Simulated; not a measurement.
# Charge state +1 of V_Mg-V_O in MgO (Fm-3m)

Wanted: the geometry of V_Mg-V_O at charge +1 in MgO (Fm-3m), and the states that it brings. We take a cell of 54 host atoms with 1 Mg and 1 O taken out.

Method: plane-wave PAW DFT, r2SCAN; relaxation and single points of a defect supercell at fixed charge in a uniform background.

## 1. The structure

The cell holds 52 atoms: 26 Mg and 26 O. Cell: a = 8.919 Å, b = 8.919 Å, c = 8.919 Å, α = 60.0°, β = 60.0°, γ = 60.0°. It derives from MgO (space group Fm-3m). Nearest the centre at fractional (0.583, 0.583, 0.417): O31 at 2.35 Å, O43 at 2.35 Å, Mg34 at 2.35 Å, Mg32 at 2.35 Å, Mg46 at 2.35 Å, Mg44 at 2.35 Å, O33 at 2.35 Å, O45 at 2.35 Å. The cell carries charge +1.

Known beforehand: the electronic dielectric constant, 3.23, and the static one, 10.09, from a response run on this crystal (DFPT, PBEsol) at that run's own cell.

The cell's shortest repeat is 8.9 Å.

The run is spin-polarised, with the moment locked to 1 μB.

## 2. Relaxation, r2SCAN

Random displacements of about 0.05 Å break the site symmetry at the start, so that the relaxation can reach a distorted minimum if there is one. Forces are taken at one point at (¼, ¼, ¼). The cell holds 1 electron fewer than the neutral one, with a uniform background that keeps it neutral on the whole. The electron count is odd, so at least one spin is unpaired; this run locks the moment at 1 μB.

qp1_M1.relax/input.yaml reads:

```yaml
crystal:
  lattice:
    - [0.0, 6.30659265, 6.30659265]
    - [6.30659265, 0.0, 6.30659265]
    - [6.30659265, 6.30659265, 0.0]
  atoms:
    - { symbol: Mg, position: [0.0, 0.0, 0.0] }
    - { symbol: O, position: [0.16666667, 0.16666667, 0.16666667] }
    - { symbol: Mg, position: [0.0, 0.0, 0.33333333] }
    - { symbol: O, position: [0.16666667, 0.16666667, 0.5] }
    - { symbol: Mg, position: [0.0, 0.0, 0.66666667] }
    - { symbol: O, position: [0.16666667, 0.16666667, 0.83333333] }
    - { symbol: Mg, position: [0.0, 0.33333333, 0.0] }
    - { symbol: O, position: [0.16666667, 0.5, 0.16666667] }
    - { symbol: Mg, position: [0.0, 0.33333333, 0.33333333] }
    - { symbol: O, position: [0.16666667, 0.5, 0.5] }
    - { symbol: Mg, position: [0.0, 0.33333333, 0.66666667] }
    - { symbol: O, position: [0.16666667, 0.5, 0.83333333] }
    - { symbol: Mg, position: [0.0, 0.66666667, 0.0] }
    - { symbol: O, position: [0.16666667, 0.83333333, 0.16666667] }
    - { symbol: Mg, position: [0.0, 0.66666667, 0.33333333] }
    - { symbol: O, position: [0.16666667, 0.83333333, 0.5] }
    - { symbol: Mg, position: [0.0, 0.66666667, 0.66666667] }
    - { symbol: O, position: [0.16666667, 0.83333333, 0.83333333] }
    - { symbol: Mg, position: [0.33333333, 0.0, 0.0] }
    - { symbol: O, position: [0.5, 0.16666667, 0.16666667] }
    - { symbol: Mg, position: [0.33333333, 0.0, 0.33333333] }
    - { symbol: O, position: [0.5, 0.16666667, 0.5] }
    - { symbol: Mg, position: [0.33333333, 0.0, 0.66666667] }
    - { symbol: O, position: [0.5, 0.16666667, 0.83333333] }
    - { symbol: Mg, position: [0.33333333, 0.33333333, 0.0] }
    - { symbol: O, position: [0.5, 0.5, 0.16666667] }
    - { symbol: Mg, position: [0.33333333, 0.33333333, 0.33333333] }
    - { symbol: Mg, position: [0.33333333, 0.33333333, 0.66666667] }
    - { symbol: O, position: [0.5, 0.5, 0.83333333] }
    - { symbol: Mg, position: [0.33333333, 0.66666667, 0.0] }
    - { symbol: O, position: [0.5, 0.83333333, 0.16666667] }
    - { symbol: Mg, position: [0.33333333, 0.66666667, 0.33333333] }
    - { symbol: O, position: [0.5, 0.83333333, 0.5] }
    - { symbol: Mg, position: [0.33333333, 0.66666667, 0.66666667] }
    - { symbol: O, position: [0.5, 0.83333333, 0.83333333] }
    - { symbol: Mg, position: [0.66666667, 0.0, 0.0] }
    - { symbol: O, position: [0.83333333, 0.16666667, 0.16666667] }
    - { symbol: Mg, position: [0.66666667, 0.0, 0.33333333] }
    - { symbol: O, position: [0.83333333, 0.16666667, 0.5] }
    - { symbol: Mg, position: [0.66666667, 0.0, 0.66666667] }
    - { symbol: O, position: [0.83333333, 0.16666667, 0.83333333] }
    - { symbol: Mg, position: [0.66666667, 0.33333333, 0.0] }
    - { symbol: O, position: [0.83333333, 0.5, 0.16666667] }
    - { symbol: Mg, position: [0.66666667, 0.33333333, 0.33333333] }
    - { symbol: O, position: [0.83333333, 0.5, 0.5] }
    - { symbol: Mg, position: [0.66666667, 0.33333333, 0.66666667] }
    - { symbol: O, position: [0.83333333, 0.5, 0.83333333] }
    - { symbol: Mg, position: [0.66666667, 0.66666667, 0.0] }
    - { symbol: O, position: [0.83333333, 0.83333333, 0.16666667] }
    - { symbol: O, position: [0.83333333, 0.83333333, 0.5] }
    - { symbol: Mg, position: [0.66666667, 0.66666667, 0.66666667] }
    - { symbol: O, position: [0.83333333, 0.83333333, 0.83333333] }
  host:
    repeats: [3, 3, 3]
    atoms:
      - { symbol: Mg, position: [0.0, 0.0, 0.0] }
      - { symbol: O, position: [0.5, 0.5, 0.5] }
total_charge: 1
basis:
  ecutwfc: 500
  xc_grid: 2
hamiltonian:
  xc: r2scan
kpoints:
  mp_grid: { grid: [1, 1, 1], shift: [0.25, 0.25, 0.25] }
magnetization:
  spin_polarized: true
  initial_magnetization: 1
  spin_locking: { lock_magnetization: hard }
scf:
  occupations: { method: fixed }
  max_iter: 80
output:
  forces: true
  charged_corrections:
    epsilon: 3.23
    static_epsilon: 10.09
    defect_position: [0.583333, 0.583333, 0.416667]
relax:
  f_tol: 0.02
  max_steps: 80
  random_displacement: { amplitude: 0.05, seed: 3370 }
checkpoint:
  write: "../qp1_M1.relax.run"
  compress: false
  write_wavefunctions: true
  write_every: 100000
```

On the command line:

```
> dft run input.yaml --threads 4 --pin off --max-ram 7536MiB --backend cpu --events-out ev --progress --plain --runs-dir out
```

Numbers of over 12 decimals in the logs are rounded to 6 here.

The program printed:

```text
[... repeated set-up lines and file paths are left out, and long positions are rounded to six places ...]
Warning: This run holds its total moment fixed (magnetization.spin_locking.lock_magnetization: hard) and mixes its density by anderson or broyden (scf.mixing.algorithm, typed or taken by auto). [...]
Engine: dft, aarch64-unknown-linux-gnu
Pseudopotentials: kind: paw
Pseudopotential: Mg, paw, valence charge 10, recommended cutoff 500 eV (meta_gga), Mg.paw
Pseudopotential: O, paw, valence charge 6, recommended cutoff 500 eV (meta_gga), O.paw
Functional definition: r2SCAN
  parameter k0 = 0.174
  parameter k1 = 0.065
  parameter a1 = 4.9479
  exchange = r2scan_x(k0 = k0, k1 = k1, a1 = a1)
  correlation = r2scan_c
Crystal: 52 atoms, lattice volume = 501.666 Å³
Basis set: ecut = 500 eV, 12675 PW (Γ), exchange–correlation on 144×144×144 points (8 copies of the dense FFT grid, shifted against one another)
Bands: 260, of which v1, the nominal top of the filled ones, is band 208 counted from 1 (207 counted from 0)
Symmetry: 1 space group operations
k-points: 1
Non-local potential: Mg, projectors of the file, l = 0: 3, l = 1: 2, l = 2: 1
Non-local potential: O, projectors of the file, l = 0: 2, l = 1: 2, l = 2: 1
PAW form: soft (Blöchl's): semilocal exchange-correlation on the pseudo side does not see the compensation charge
PAW frozen core: Mg, regenerated for the run's functional (the file was generated under x = pbe(κ = 0.804, μ = 0.219515), c = pbe(β = 0.066725))
PAW frozen core: O, regenerated for the run's functional (the file was generated under x = pbe(κ = 0.804, μ = 0.219515), c = pbe(β = 0.066725))
PAW one-centre angular grid: Mg, 302 points (default); XC on 224 Gauss nodes
PAW one-centre angular grid: O, 302 points (default); XC on 160 Gauss nodes
Initial density: superposition of atomic densities (chi_scale 0.1, normalization cell, long waves kept (reshape's long-wave potential 0.32 eV rms))
Starting moments: Σ|m| = 1 μB on 52 of 52 sites
Initial wavefunctions: pseudopotential atomic-orbital guess
Functional: x = r2scan, c = r2scan; τ floored in thin density (d = 2e-4 eV/Å³)
SCF iter   1: F=—  HF=-64948.792966 eV  |F-HF|=—  |Δ(HF+E_count)|=         —  Δρ=4.92e-2 (↑4.07e-2 ↓4.92e-2)  dr2=2.44e1  dr2_τ=5.40e-1  dr2_m=6.14e-1  M=1.000 μB ∫|m|=1.072 μB  β_m=1.20  ethr=3.10e-3  ⟨swp⟩=5.0  Hψ=1492  notcnv=0  defer=100
preconditioner: auto → Resta (q_TF=auto, 2.643 Å⁻¹)  ε∞=3.1  [insulator: Δε(μ)=0.376 eV  Ē_g=16.644 eV  n_scr=168 (ndim 8)  ℏωp=23.9 eV  f_vac=0.003  ε∞_Penn≈3.1]
spin=Collinear: Resta preconditioning applied to the charge; magnetization (m = ρ↑ − ρ↓) channel mixes plain (no charge-response kernel on spin).
SCF iter   2: F=—  HF=-64952.594058 eV  |F-HF|=—  |Δ(HF+E_count)|=    3.80e0  Δρ=3.05e-2 (↑3.05e-2 ↓3.00e-2)  dr2=1.22e1  dr2_τ=1.01e-1  dr2_m=4.96e-3  M=1.000 μB ∫|m|=1.150 μB  β_m=1.20  ethr=3.10e-3  ⟨swp⟩=3.0  Hψ=978  notcnv=0  defer=99  κ⁻¹=1.0e0(r=1)
SCF iter   3: F=—  HF=-64954.974106 eV  |F-HF|=—  |Δ(HF+E_count)|=    2.38e0  Δρ=3.16e-2 (↑1.15e-2 ↓3.16e-2)  dr2=7.43e0  dr2_τ=1.72e-1  dr2_m=9.45e-1  M=1.000 μB ∫|m|=1.300 μB  β_m=1.20  ethr=2.94e-3  ⟨swp⟩=3.0  Hψ=861  notcnv=0  defer=99  κ⁻¹=9.1e-2(r=2)
SCF iter   4: F=—  HF=-64955.124760 eV  |F-HF|=—  |Δ(HF+E_count)|=   1.51e-1  Δρ=2.36e-2 (↑1.10e-2 ↓2.36e-2)  dr2=5.29e0  dr2_τ=7.81e-2  dr2_m=3.69e-1  M=1.000 μB ∫|m|=1.255 μB  β_m=1.20  ethr=1.79e-3  ⟨swp⟩=2.0  Hψ=594  notcnv=0  defer=100  κ⁻¹=1.2e-2(r=3)
SCF iter   5: F=—  HF=-64955.628669 eV  |F-HF|=—  |Δ(HF+E_count)|=   5.04e-1  Δρ=2.03e-2 (↑5.99e-3 ↓2.03e-2)  dr2=2.62e0  dr2_τ=7.53e-2  dr2_m=4.82e-1  M=1.000 μB ∫|m|=1.278 μB  β_m=1.20  ethr=1.28e-3  ⟨swp⟩=2.5  Hψ=655  notcnv=0  defer=99  κ⁻¹=3.0e-3(r=4)
SCF iter   6: F=—  HF=-64955.728735 eV  |F-HF|=—  |Δ(HF+E_count)|=   1.00e-1  Δρ=9.98e-3 (↑3.31e-3 ↓9.98e-3)  dr2=7.16e-1  dr2_τ=1.37e-2  dr2_m=1.04e-1  M=1.000 μB ∫|m|=1.219 μB  β_m=1.20  ethr=6.32e-4  ⟨swp⟩=2.0  Hψ=607  notcnv=0  defer=101  κ⁻¹=2.9e-3(r=5)
SCF iter   7: F=—  HF=-64955.705430 eV  |F-HF|=—  |Δ(HF+E_count)|=   2.33e-2  Δρ=5.04e-3 (↑2.77e-3 ↓5.04e-3)  dr2=2.35e-1  dr2_τ=2.84e-3  dr2_m=1.74e-2  M=1.000 μB ∫|m|=1.190 μB  β_m=1.20  ethr=1.73e-4  ⟨swp⟩=2.0  Hψ=645  notcnv=0  defer=98  κ⁻¹=7.4e-4(r=6)
SCF iter   8: F=—  HF=-64955.711314 eV  |F-HF|=—  |Δ(HF+E_count)|=   5.88e-3  Δρ=6.67e-3 (↑2.27e-3 ↓6.67e-3)  dr2=3.16e-1  dr2_τ=5.97e-3  dr2_m=4.55e-2  M=1.000 μB ∫|m|=1.190 μB  β_m=1.20  ethr=5.66e-5  ⟨swp⟩=2.0  Hψ=517  notcnv=0  defer=101  κ⁻¹=6.1e-4(r=7)
SCF iter   9: F=—  HF=-64955.738991 eV  |F-HF|=—  |Δ(HF+E_count)|=   2.77e-2  Δρ=7.33e-3 (↑1.47e-3 ↓7.33e-3)  dr2=3.67e-1  dr2_τ=7.22e-3  dr2_m=6.19e-2  M=1.000 μB ∫|m|=1.201 μB  β_m=1.20  ethr=5.66e-5  ⟨swp⟩=2.0  Hψ=593  notcnv=0  defer=101  κ⁻¹=2.6e-4(r=8)
SCF iter  10: F=—  HF=-64955.749415 eV  |F-HF|=—  |Δ(HF+E_count)|=   1.04e-2  Δρ=1.90e-2 (↑9.76e-4 ↓1.90e-2)  dr2=2.48e0  dr2_τ=4.47e-2  dr2_m=4.15e-1  M=1.000 μB ∫|m|=1.264 μB  β_m=1.20  ethr=5.66e-5  ⟨swp⟩=2.0  Hψ=539  notcnv=0  defer=101  κ⁻¹=2.4e-4(r=8)
SCF iter  11: F=—  HF=-64955.734494 eV  |F-HF|=—  |Δ(HF+E_count)|=   1.49e-2  Δρ=2.30e-3 (↑9.22e-4 ↓2.30e-3)  dr2=3.71e-2  dr2_τ=7.54e-4  dr2_m=5.25e-3  M=1.000 μB ∫|m|=1.181 μB  β_m=1.20  ethr=5.66e-5  ⟨swp⟩=1.5  Hψ=492  notcnv=0  defer=97  κ⁻¹=9.1e-5(r=8)
SCF iter  12: F=—  HF=-64955.744305 eV  |F-HF|=—  |Δ(HF+E_count)|=   9.81e-3  Δρ=1.33e-2 (↑5.46e-4 ↓1.33e-2)  dr2=1.22e0  dr2_τ=2.17e-2  dr2_m=2.04e-1  M=1.000 μB ∫|m|=1.215 μB  β_m=1.20  ethr=8.94e-6  ⟨swp⟩=2.0  Hψ=610  notcnv=0  defer=101  κ⁻¹=6.3e-5(r=8)
SCF iter  13: F=—  HF=-64955.738941 eV  |F-HF|=—  |Δ(HF+E_count)|=   5.36e-3  Δρ=2.30e-3 (↑3.70e-4 ↓2.30e-3)  dr2=3.29e-2  dr2_τ=6.73e-4  dr2_m=6.18e-3  M=1.000 μB ∫|m|=1.180 μB  β_m=1.20  ethr=8.94e-6  ⟨swp⟩=2.0  Hψ=517  notcnv=0  defer=101  κ⁻¹=8.3e-5(r=8)
SCF iter  14: F=—  HF=-64955.740635 eV  |F-HF|=—  |Δ(HF+E_count)|=   1.69e-3  Δρ=4.04e-3 (↑3.03e-4 ↓4.04e-3)  dr2=1.15e-1  dr2_τ=2.02e-3  dr2_m=1.86e-2  M=1.000 μB ∫|m|=1.184 μB  β_m=1.20  ethr=7.92e-6  ⟨swp⟩=2.0  Hψ=512  notcnv=0  defer=101  κ⁻¹=4.1e-5(r=8)
SCF iter  15: F=—  HF=-64955.739976 eV  |F-HF|=—  |Δ(HF+E_count)|=   6.59e-4  Δρ=2.39e-3 (↑1.95e-4 ↓2.39e-3)  dr2=3.99e-2  dr2_τ=7.10e-4  dr2_m=6.52e-3  M=1.000 μB ∫|m|=1.178 μB  β_m=1.20  ethr=7.92e-6  ⟨swp⟩=2.0  Hψ=495  notcnv=0  defer=101  κ⁻¹=1.5e-5(r=8)
SCF iter  16: F=—  HF=-64955.739981 eV  |F-HF|=—  |Δ(HF+E_count)|=   5.26e-6  Δρ=1.59e-3 (↑1.52e-4 ↓1.59e-3)  dr2=1.74e-2  dr2_τ=3.09e-4  dr2_m=2.90e-3  M=1.000 μB ∫|m|=1.176 μB  β_m=1.20  ethr=7.92e-6  ⟨swp⟩=2.0  Hψ=428  notcnv=0  defer=98  κ⁻¹=3.6e-6(r=8)
[...]
SCF iter   6: F=—  HF=-64959.020681 eV  |F-HF|=—  |Δ(HF+E_count)|=   1.19e-5  Δρ=2.43e-5 (↑2.26e-5 ↓2.43e-5)  dr2=6.64e-6  dr2_τ=1.58e-7  dr2_m=4.70e-7  M=1.000 μB ∫|m|=1.160 μB  β_m=1.20  ethr=3.87e-8  ⟨swp⟩=1.5  Hψ=507  notcnv=0  defer=94  κ⁻¹=8.1e-4(r=5)
SCF iter   7: F=—  HF=-64959.021266 eV  |F-HF|=—  |Δ(HF+E_count)|=   5.84e-4  Δρ=2.81e-5 (↑9.79e-6 ↓2.81e-5)  dr2=5.53e-6  dr2_τ=1.31e-7  dr2_m=7.69e-7  M=1.000 μB ∫|m|=1.160 μB  β_m=1.20  ethr=1.60e-9  ⟨swp⟩=2.5  Hψ=827  notcnv=0  defer=94  κ⁻¹=2.6e-4(r=6)
SCF iter   8: F=—  HF=-64959.021265 eV  |F-HF|=—  |Δ(HF+E_count)|=   1.55e-7  Δρ=1.34e-5 (↑8.12e-6 ↓1.34e-5)  dr2=1.62e-6  dr2_τ=2.58e-8  dr2_m=9.95e-8  M=1.000 μB ∫|m|=1.160 μB  β_m=1.20  ethr=1.33e-9  ⟨swp⟩=2.0  Hψ=507  notcnv=0  defer=94  κ⁻¹=1.1e-4(r=7)
SCF iter   9: F=—  HF=-64959.021266 eV  |F-HF|=—  |Δ(HF+E_count)|=   2.29e-7  Δρ=9.68e-6 (↑5.01e-6 ↓9.68e-6)  dr2=7.10e-7  dr2_τ=1.56e-8  dr2_m=8.09e-8  M=1.000 μB ∫|m|=1.160 μB  β_m=1.20  ethr=3.91e-10  ⟨swp⟩=2.0  Hψ=612  notcnv=0  defer=94  κ⁻¹=2.2e-5(r=8)
SCF iter  10: F=—  HF=-64959.021266 eV  |F-HF|=—  |Δ(HF+E_count)|=   2.79e-8  Δρ=3.80e-6 (↑3.03e-6 ↓3.80e-6)  dr2=1.24e-7  dr2_τ=2.32e-9  dr2_m=5.15e-9  M=1.000 μB ∫|m|=1.160 μB  β_m=1.20  ethr=1.71e-10  ⟨swp⟩=2.0  Hψ=515  notcnv=0  defer=94  κ⁻¹=1.8e-5(r=8)
SCF iter  11: F=—  HF=-64959.021266 eV  |F-HF|=—  |Δ(HF+E_count)|=   3.52e-8  Δρ=1.29e-6 (↑9.54e-7 ↓1.29e-6)  dr2=1.57e-8  dr2_τ=3.73e-10  dr2_m=9.38e-10  M=1.000 μB ∫|m|=1.160 μB  β_m=1.20  ethr=2.41e-11  ⟨swp⟩=3.0  Hψ=1316  notcnv=0  κ⁻¹=7.9e-6(r=8)
SCF iter  12: F=-64959.021266 eV  HF=-64959.021266 eV  |F-HF|=1.34e-9  |Δ(HF+E_count)|=   3.88e-9  Δρ=8.18e-7 (↑5.47e-7 ↓8.18e-7)  dr2=6.02e-9  dr2_τ=1.17e-10  dr2_m=3.53e-10  M=1.000 μB ∫|m|=1.160 μB  ethr=3.77e-12  ⟨swp⟩=2.0  Hψ=943  notcnv=0
SCF 7 converged in 12 iterations: F = -64959.021266 eV  dr2 = 6.02e-9
relax step   7: F+E_penalty+E_count = -64959.02126568 eV  Δ(F+E_penalty+E_count) = -4.652e-4 eV  max|allowed force component| = 5.300e-3 eV/Å  Δτ_max = 0.0043 Å  (12 SCF iters, accepted)
NSCF: frozen V_eff on 1 k-points
the band table was solved once a step of the walk had ended and its energy, with any forces and stress, was formed, with the checks that follow a solve (2225 applications of the Hamiltonian). They found nothing against the state; [...]
iter 1 solved again at ethr=1.44e-12 eV; its pass at ethr=3.10e-3 eV (dr2=5.98e-9 eV) is discarded
SCF iter   1: F=—  HF=-64959.021266 eV  |F-HF|=—  |Δ(HF+E_count)|=         —  Δρ=8.19e-7 (↑5.46e-7 ↓8.19e-7)  dr2=6.00e-9  dr2_τ=1.18e-10  dr2_m=3.54e-10  M=1.000 μB ∫|m|=1.160 μB  β_m=1.20  ethr=1.44e-12  ⟨swp⟩=2.0  Hψ=1713  notcnv=0
SCF iter   2: F=-64959.021266 eV  HF=-64959.021266 eV  |F-HF|=1.34e-9  |Δ(HF+E_count)|=   1.27e-9  Δρ=4.55e-7 (↑4.54e-7 ↓4.55e-7)  dr2=2.97e-9  dr2_τ=4.29e-11  dr2_m=7.44e-12  M=1.000 μB ∫|m|=1.160 μB  ethr=1.44e-12  ⟨swp⟩=2.0  Hψ=943  notcnv=0
SCF 8 converged in 2 iterations: F = -64959.021266 eV  dr2 = 2.97e-9
NSCF: frozen V_eff on 1 k-points
the band table was solved once a step of the walk had ended and its energy, with any forces and stress, was formed, with the checks that follow a solve (1564 applications of the Hamiltonian). They found nothing against the state; [...]
SCF converged after 2 iterations
Stability not checked: this state was not tested for a lower state beside it, because the mixer in use, unlike msr1, does not test its closes by its own steps (another_mixer; see scf.mixing.algorithm and scf.lower_state_search)
Magnetization: 1.0000 μB (208.0000 up, 207.0000 down)
Absolute magnetization: 1.1604 μB (∫|ρ↑−ρ↓|, with the PAW one-centre terms)
Spin contamination: 0.0032 ħ² per cell (⟨S²⟩ above its minimum at these occupations)
Per-site moments (μB) at R_I (Å): [(0.00098229, 0.843793), (0.00559571, 0.862684), (-0.000179313, 0.862684), [... 49 left out ...]
Free energy (F): -64959.021266 eV
Harris-Foulkes:  -64959.021266 eV  (|F-HF|=1.34e-9)
Internal energy: -64959.021266 eV  (E = F + TS)
E sigma→0 (E₀):  -64959.021266 eV
Fermi energy:    7.451696 (↑ 7.414020, ↓ 7.451696) eV
--- Per-component energies (eV) ---
  E_band       = -8291.297005
  E_kinetic    = 6658.192369
  E_local      = -44065.550248  (includes V_loc(G=0)·N_el)
  E_nonlocal   = 3706.550075
  E_hartree    = 15541.670290
  E_xc         = -2672.276432
  E_vxc        = -3857.933138  (∫ρ·V_xc dr)
  E_paw        = -11854.615430  (= ΣΔE_a)
  E_vpaw       = -2066.444963  (= ΣTr[D̂ρ^β])
  E_aug_tail   = 0.026842  (compensation charges beyond the density's cutoff)
  E_vtau       = 250.522369  (kinetic-family band-sum trace: ∫τ·v_τ [+ j·A + Jᵃ·Aᵃ] dr)
  E_ewald      = -32271.506857
  E_core_change = -1.511876  (= ΣΔE_core)
  E_smearing   = -0.000000  (= −TS)
  E_closure    = 0.000000  (closes the sum)
  E_deformation_potential = 17.769348  (in the stress; not in F)
  Σ components = -64959.021266   (vs F -64959.021266, Δ=0.00e0)
--- Forces (eV/Å), atoms counted from 1 ---
  atom   1  Mg    -0.00014723     0.00014286     0.00193505
  atom   2  O      0.00194393    -0.00100548     0.00004993
  [... 23 atoms left out ...]
  atom  26  O     -0.00212536    -0.00393096    -0.00264865
  [... 4 atoms left out ...]
  atom  31  O     -0.00071303    -0.00202170    -0.00030212
  atom  32  Mg    -0.00114413    -0.00010970    -0.00058404
  atom  33  O     -0.00336981     0.00048562    -0.00162644
  atom  34  Mg     0.00012891    -0.00200891     0.00034353
  [... 8 atoms left out ...]
  atom  43  O      0.00268618     0.00044971    -0.00170489
  atom  44  Mg     0.00075890    -0.00007402    -0.00139722
  atom  45  O     -0.00029828     0.00353751    -0.00155890
  atom  46  Mg    -0.00047578    -0.00004348     0.00425778
  [... 1 atom left out ...]
  atom  48  Mg    -0.00221640    -0.00298599     0.00021823
  [... 4 atoms left out ...]
  max |Σ_I F_I| component: 2.98e-2 eV/Å
--- Charged-cell corrections in eV (Makov–Payne, q = +1.000 e, ε = 10.090) ---
  F (periodic)     = -64959.021266  (uncorrected; the corrections below are reported, never added to it)
  E_corr1          = +0.259377  (monopole, q²α_M/2εL)
  F Makov-Payne    = -64958.761888  (F + E_corr1; no measured alignment; for a localised charge, not one spread in a band: unchecked)
  no potential alignment in this run, which stands beside a crystal: run the host's input off dft write-host-input, and read the two finished runs by dft place-levels (neither reads a slab, a wire or a sheet, whose cell leaves a vacuum)
--- Band table (eV) ---
  k-point 0 ↑: bands = ["-67.9373", "-67.9338", "-67.9199", "-67.8529", [... 252 left out ...] "20.8760", "20.8808", "20.9114", "21.0109"]
  k-point 0 ↓: bands = ["-67.9378", "-67.9343", "-67.9200", "-67.8531", [... 252 left out ...] "20.8993", "20.9164", "20.9586", "21.0502"]
--- Relaxed structure (7 steps of the walk, 6 accepted, 0 SCFs on fresh bases) ---
  F+E_penalty+E_count = -64959.02126568 eV   max|allowed force component| = 5.300e-3 eV/Å
  atoms:
    - { symbol: Mg, position: [0.002911, 0.001984, -0.000860] }
    - { symbol: O, position: [0.167399, 0.166283, 0.165817] }
    [... 23 atoms left out ...]
    - { symbol: O, position: [0.501069, 0.500103, 0.171312] }
    [... 4 atoms left out ...]
    - { symbol: O, position: [0.488493, 0.840932, 0.158791] }
    - { symbol: Mg, position: [0.323835, 0.684595, 0.315036] }
    - { symbol: O, position: [0.489508, 0.840635, 0.511972] }
    - { symbol: Mg, position: [0.322700, 0.683205, 0.678000] }
    [... 8 atoms left out ...]
    - { symbol: O, position: [0.841977, 0.487413, 0.158595] }
    - { symbol: Mg, position: [0.685607, 0.322835, 0.314927] }
    - { symbol: O, position: [0.841343, 0.488754, 0.511799] }
    - { symbol: Mg, position: [0.684005, 0.321750, 0.677991] }
    [... 1 atom left out ...]
    - { symbol: Mg, position: [0.667494, 0.666522, 0.007731] }
    [... 4 atoms left out ...]
```

Run time: 4.4 min. Hardware: 4 threads of Arm Neoverse V2, shared host; peak memory 2.4 GiB.

Relaxation path:

| step | energy less that of the first step (eV) | largest force component (eV/Å) |
| --- | --- | --- |
| 1 | 0.0000 | 3.1193 |
| 2 | -2.6547 | 0.8349 |
| 3 | -3.2127 | 0.5749 |
| 4 | -3.2734 | 0.1334 |
| 5 | -3.2680 | 0.2552 |
| 6 | -3.2800 | 0.0364 |
| 7 | -3.2804 | 0.0053 |

Relaxation step 5 was tried and not accepted.

The atoms that moved most (Å, from the sites as typed, ahead of the random displacement, the mean shift of all atoms taken out):

| atom | dx | dy | dz | length |
| --- | --- | --- | --- | --- |
| Mg44 | -0.181 | -0.001 | 0.049 | 0.188 |
| Mg32 | -0.001 | -0.180 | 0.049 | 0.187 |
| Mg34 | 0.177 | 0.000 | 0.033 | 0.180 |
| Mg46 | -0.001 | 0.176 | 0.032 | 0.179 |
| Mg28 | 0.002 | 0.002 | -0.148 | 0.148 |
| O43 | -0.129 | -0.001 | -0.029 | 0.132 |
| O31 | -0.001 | -0.127 | -0.029 | 0.130 |
| O33 | 0.123 | 0.005 | -0.024 | 0.125 |

The largest force component ends at 0.0053 eV/Å, within the tolerance of 0.02 eV/Å. The energy fell by 3.28 eV, counted from the randomly displaced start.

Neighbours of the ideal centre at the end:

| atom | distance (Å) |
| --- | --- |
| O31 | 2.450 |
| O33 | 2.451 |
| O45 | 2.454 |
| O43 | 2.457 |
| Mg32 | 2.487 |
| Mg44 | 2.493 |
| Mg34 | 2.493 |
| Mg46 | 2.498 |

(Part 1 of 2 ends here.)

[Logs are printed without paths, hosts, clocks, repeated set-up lines and the standing remarks that a program may print on its own settings, such as how far it seeks lower states.]

[Hosts, paths, dates, database ids (printed as entryN), source tags and the programs' standing remarks are cut or masked in the printed files.]

[A defect's name tells the site on which it was built; relaxed atoms can leave that site.]

[For some hosts the program warned that the k-mesh of the response run may be too coarse for force constants and the static dielectric constant; such warnings are not shown here.]
